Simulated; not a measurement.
**CsSn2Br5 (I4/mcm): band gap by G0W0 on HSE06**

How far does one-shot GW move the HSE06 gap of CsSn2Br5 (I4/mcm)?

Main program and level: unnamed code; HSE06, then G0W0 on it, plane waves, PAW.

**What was measured.**

- Gap 3.2 eV: optical gap from absorption edge; UV-vis absorption spectroscopy; film (“Versatile vapor phase deposition approach to cesium tin bromide materials CsSnBr3, CsSn2Br5 and Cs2SnBr6”, 2020, pmc:9055831).

This is a report of a sequence of runs, with most program output left out.

In doubt: masses and optical values from hybrid runs of this build are listed as unsure (step 3), which bears on the screening that GW takes from such a start.

**1. The starting structure**

It takes space group I4/mcm (No. 140, tetragonal). Conventional cell: a = 8.483 Å, b = 8.483 Å, c = 15.280 Å, α = 90.00°, β = 90.00°, γ = 90.00°. Cs has 10 Br at 3.69 to 3.82 Å nearest. Nearest to Sn lie 4 Br at 2.74 to 3.11 Å. Br has 4 Sn at 3.11 Å and 2 Cs at 3.82 Å nearest. Nearest to Br lie 3 Sn at 2.74 to 3.50 Å and 2 Cs at 3.69 Å. Farther neighbours and most contacts between anions are not listed.

The cell and positions come from the Crystallography Open Database and are kept as given unless a step says otherwise. Spin-orbit coupling is left out unless a step names it. The default PAW set here is soft_2. Its files were made with PBE.

**2. The starting point: HSE06**

The screened hybrid is the usual rung above semilocal functionals: a quarter of exact exchange, cut off beyond a few ångström.

This step: DFT, HSE06, plane waves, PAW.

The input, input.yaml:

```yaml
crystal:
  lattice:
    - [-4.2415, 4.2415, 7.64]
    - [4.2415, -4.2415, 7.64]
    - [4.2415, 4.2415, -7.64]
  atoms:
    - { symbol: Cs, position: [0.75, 0.75, 0.0] }
    - { symbol: Cs, position: [0.25, 0.25, 0.0] }
    - { symbol: Sn, position: [0.8191, 0.3191, 0.1382] }
    - { symbol: Sn, position: [0.3191, 0.1809, 0.5] }
    - { symbol: Sn, position: [0.1809, 0.6809, 0.8618] }
    - { symbol: Sn, position: [0.6809, 0.8191, 0.5] }
    - { symbol: Br, position: [0.5, 0.5, 0.0] }
    - { symbol: Br, position: [0.0, 0.0, 0.0] }
    - { symbol: Br, position: [0.7886, 0.2886, 0.8204] }
    - { symbol: Br, position: [0.2886, 0.4682, 0.5] }
    - { symbol: Br, position: [0.4682, 0.9682, 0.1796] }
    - { symbol: Br, position: [0.9682, 0.7886, 0.5] }
    - { symbol: Br, position: [0.7114, 0.5318, 0.5] }
    - { symbol: Br, position: [0.2114, 0.7114, 0.1796] }
    - { symbol: Br, position: [0.0318, 0.2114, 0.5] }
    - { symbol: Br, position: [0.5318, 0.0318, 0.8204] }
kpoints:
  mp_grid: { grid: [4, 4, 4] }
  band_path:
    path:
      - [0.0, 0.0, 0.0]
      - [0.0, 0.0, 0.5]
      - [0.25, 0.25, 0.25]
      - [0.0, 0.5, 0.0]
      - [0.5, 0.5, -0.5]
      - [0.32705348, 0.67294652, -0.32705348]
      - [-0.32705348, 0.32705348, 0.32705348]
      - [-0.15410695, 0.15410695, 0.5]
      - [0.5, 0.5, -0.22328556]
      - [0.5, 0.5, -0.465410695]
    npoints: 1
hamiltonian:
  xc: hse06
scf:
  occupations: { method: fixed }
  n_extra_bands: 9
output:
  eigenvalues: true
  write_density: true
  write_potential: true
  elf: true
  volumetric_format: npy
```

Command:

```
> dft run input.yaml --threads 3 --pin off --max-ram 92160MiB --backend cuda --events-out ev --progress --plain --runs-dir out --devices 1 --max-vram 13GiB  # rebuilt from the run's record
```

The job ended after 4.6 min (1 × NVIDIA H100 80GB HBM3 (shared by 6 runs) with 3 threads of AMD EPYC 7R13 (Zen 3), shared host; peak memory 3 GiB; 11 min of CPU time).

Numbers from this step:

```
gap                     : 3.103 eV
valence top at          : k = (0.500, 0.500, -0.223)
conduction bottom at    : M
least direct gap        : 3.322 eV
exact-exchange fraction : 0.25
```

The gap is indirect, with the least direct gap 0.22 eV higher.

Electrostatic potential energy in the ac plane of the conventional cell at fractional y = 0.160, with atoms of Sn and Br within 0.2 Å of it. With pseudopotentials it is smooth inside the atoms' cores, unlike the true potential.

Ten even steps from '0' (-58 eV) to '9' (10 eV), each cell a mean:
```
999999999999986898679999
999999876799998777899999
999998400059999999999999
999998400159999999999999
999999987899999999999999
999999999999999999999999
999999999999999999999999
999999999999997557999999
999999999999971001699999
999999999999984113799999
999998777789999888999999
999986899778999999999999
999986798779999999999999
999998877899998668999999
999999999999972001799999
999999999999982002799999
999999999999998778999999
999999999999999999999999
999999999999999999999999
999999865689999999999999
999998300049999999999999
999998510269999999999999
999999988899998777789999
999999999999986999679999
```
Columns run along a (8.5 Å; values clipped at the 3rd and 97th percentile), rows up along c (15.3 Å), edges of the conventional cell, whose origin can differ from the input's. Atoms in or near the plane, at fractional coordinates: Sn at (0.68, 0.00), Sn at (0.32, 0.50), Br at (0.66, 0.63), Br at (0.34, 0.13), Br at (0.34, 0.87), Br at (0.66, 0.37).

ELF in the ac plane of the conventional cell at fractional y = 0.160, with atoms of Sn and Br within 0.2 Å of it. It is the smooth field of the valence electrons, not physical close to the nuclei.

Ten even steps from '_' (0.00) to '@' (0.87), each cell a mean:
```
++--::......::------::..::====::....--::....::==
....__..::++%%%%%%@@%%++::::--==----::::..____..
______::**@@%%--::++@@@@++..__......::--==--..__
______::##@@@@++::++@@@@**..______..--====--..__
::::____::##@@@@@@@@%%**--__________......____..
##**--____..--==++==--..__________________..==**
**==::__________________..--++******--..__..==**
..____..::::..________::**%%@@@@@@@@@@**..____..
__..::==++==::..______==%%@@##....**@@%%==______
____..----::::::::::..::##@@%%++==##@@##--______
::..____..::------====::::++##%%%%##++--......::
++==::..::--::____::====..__..::::::......::--++
++--......--::....--====....--------::......--==
....__....::::----==--..--##%%%%%%%%##==..__....
____::--==--::......__--##@@##::::**@@##--______
____::==++==::________==%%@@%%----##@@%%==______
::..____....__________..++##@@@@@@@@%%==..__..::
##++::____________________::==++++==::____..++##
**++::____::++**##**==::__________________..--++
....____==%%@@@@@@@@@@##==..________::::::..__..
______::##@@%%--..==@@@@**..______..--++++--..__
______..++%%@@++==**@@%%==....::::::::----::..__
::......::==**%%%%%%**--..--====----::::..__....
++==::........::::......--====..__..--::....--++
```
Columns run along a (8.5 Å), rows up along c (15.3 Å), edges of the conventional cell, whose origin can differ from the input's. Atoms in or near the plane, at fractional coordinates: Sn at (0.68, 0.00), Sn at (0.32, 0.50), Br at (0.66, 0.63), Br at (0.34, 0.13), Br at (0.34, 0.87), Br at (0.66, 0.37).

**3. The quasiparticle correction**

Now the one-shot GW correction: screening in the RPA, then the self-energy of the levels asked for.

This step: G0W0 on HSE06, plane waves, PAW.

input.yaml, the sections that differ from step 2:

```yaml
kpoints:
  mp_grid: { grid: [2, 2, 2] }
scf:
  occupations: { method: fixed }
gw:
  n_empty_bands: 1065
  ecut_chi: 90.0
  qp_bands: [v4, c4]
  qp_kpoints: band_edges
  screening: { model: contour_deformation }
# crystal, hamiltonian: as in step 2
# output: removed
```

Run time: 2.9 min. Hardware: 1 × NVIDIA H100 80GB HBM3 (shared by 6 runs) with 3 threads; peak memory 3.5 GiB.

Numbers from this step:

```
bands summed                                 : 1137
RPA ε∞ on this mesh (eigenvalues)            : 3.076, 3.997, 3.997
plane waves in the screening matrix          : 1071
q-points in the mesh                         : 8
G0W0 gap on the mesh                         : 3.985 eV
k of the valence top                         : 0, 0, -0.5
k of the conduction bottom                   : -0.5, -0.5, -0.5
starting gap on the mesh                     : 3.166 eV
Z at the valence top                         : 0.7981
Z at the conduction bottom                   : 0.8184
least direct G0W0 gap on the computed points : 4.175 eV
```

The gap on the mesh goes from 3.17 eV to 3.99 eV, a correction of +0.82 eV. Between the two edge states, bare exchange in place of the xc potential would open the gap by 5.51 eV, and correlation takes back 4.69 eV. The start differs from the 3.10 eV found before because this mesh misses an edge.

Limits: finite bands, cutoff and mesh; no spin-orbit coupling. v1 is the top filled band, c1 the lowest empty one. The levels before and after the correction (eV, zero at the valence-band top of each column):

```csv
,conduction bottom,valence top
HSE06,3.17,0.00
G0W0,3.99,0.00
```

|  | level | occupation | energy (eV) |
| --- | --- | --- | --- |
| HSE06 | (0 0 -0.5) v3 | 2 | -0.301 |
| HSE06 | (0 0 -0.5) v2 | 2 | -0.140 |
| HSE06 | (0 0 -0.5) v1 | 2 | 0.000 |
| HSE06 | (0 0 -0.5) c1 | 0 | 3.515 |
| HSE06 | (0 0 -0.5) c2 | 0 | 3.519 |
| HSE06 | (0 0 -0.5) c3 | 0 | 4.556 |
| HSE06 | (-0.5 -0.5 -0.5) v3 | 2 | -0.362 |
| HSE06 | (-0.5 -0.5 -0.5) v2-v1 | 2 | -0.159 |
| HSE06 | (-0.5 -0.5 -0.5) c1 | 0 | 3.166 |
| HSE06 | (-0.5 -0.5 -0.5) c2 | 0 | 3.626 |
| HSE06 | (-0.5 -0.5 -0.5) c3 | 0 | 3.992 |
| G0W0 | (0 0 -0.5) v3 | 2 | -0.317 |
| G0W0 | (0 0 -0.5) v2 | 2 | -0.156 |
| G0W0 | (0 0 -0.5) v1 | 2 | 0.000 |
| G0W0 | (0 0 -0.5) c1 | 0 | 4.379 |
| G0W0 | (0 0 -0.5) c2 | 0 | 4.383 |
| G0W0 | (0 0 -0.5) c3 | 0 | 5.394 |
| G0W0 | (-0.5 -0.5 -0.5) v3 | 2 | -0.378 |
| G0W0 | (-0.5 -0.5 -0.5) v2-v1 | 2 | -0.190 |
| G0W0 | (-0.5 -0.5 -0.5) c1 | 0 | 3.985 |
| G0W0 | (-0.5 -0.5 -0.5) c2 | 0 | 4.496 |
| G0W0 | (-0.5 -0.5 -0.5) c3 | 0 | 4.779 |

Mean over the mesh in bins of 0.25 1/Å. Table of static inverse dielectric function, diagonal by length of q+G:

```csv
length of q+G (Å⁻¹),"static inverse dielectric function, diagonal"
0.45,0.329
0.79,0.410
1.05,0.485
1.27,0.542
1.51,0.602
1.75,0.658
2.02,0.717
2.28,0.765
2.50,0.800
2.73,0.830
3.00,0.858
3.27,0.882
3.50,0.901
3.74,0.919
3.99,0.934
4.24,0.948
4.50,0.960
4.74,0.969
```

How the two edges are built up, in eV (the quasiparticle level is the starting level plus Σx plus Σc less Vxc):

```
 run               edge  start      Σx     Σc     Vxc     Z    QP
G0W0        valence top   3.00  -18.16   1.36  -16.32  0.80  2.52
G0W0  conduction bottom   6.17   -7.08  -3.33  -10.76  0.82  6.51
```

For a hybrid start, Vxc holds its share of exact exchange.

The mesh misses an edge: the HSE06 gap is 3.17 eV on it and 3.10 eV over the chosen points and its own mesh together. Taking the shift of +0.82 eV as rigid gives 3.92 eV for the zone.

**4. Summary of results**

```
HSE06 gap                            : 3.10 eV, indirect
G0W0 gap on the mesh                 : 3.99 eV, from k = (0.000, 0.000, -0.500) to k = (-0.500, -0.500, -0.500)
G0W0 gap over the zone (rigid shift) : 3.92 eV
GW settings                          : 2×2×2 mesh, 1065 empty bands, screening to 90 eV
known limits                         : not at the basis limit; no spin-orbit coupling
```

In words: The correction moves the gap on the mesh from 3.17 eV to 3.99 eV (+0.82 eV): the valence edge shifts by −0.48 eV and the conduction edge by +0.34 eV on the run's own scale. Z is 0.80 and 0.82 at the edges, as usual for well-defined quasiparticles. Bands and cutoff are finite, so the gap is not at the basis limit. The miss can reach some tenths of an eV and take either sign; the mesh is an error of its own. Against experiment, by G0W0@HSE06: the gap of 3.92 eV lies +0.72 eV from the measured 3.2 eV (optical, 2020). An exciton line or allowed optical edge lies below the quasiparticle gap by the binding energy; a forbidden edge can push the onset above it. The calculation has static nuclei and no excitons; a measured gap holds zero-point and thermal motion, which mostly lowers it. A miss this large is more than these effects usually give: tightly bound excitons can cover part of it, absorption edges can read low, one-shot GW can overshoot, and the runs shown don't tell these apart. The many-body steps are scalar-relativistic: spin-orbit coupling is not in them.

[Paths, hosts, dates, memory and timing lines, banners, echoed tables and standing remarks are left out of the program output.]

[Logs are printed without paths, hosts, clocks, repeated set-up lines and the standing remarks that a program may print on its own settings, such as how far it seeks lower states.]

[Runs of the session that timed out or met a known fault of the program may be left out.]

[Cells called generated may have been cut or substituted from an entry of the Crystallography Open Database or the Materials Project.]

[Hosts, paths, dates, database ids (printed as entryN), source tags and the programs' standing remarks are cut or masked in the printed files.]
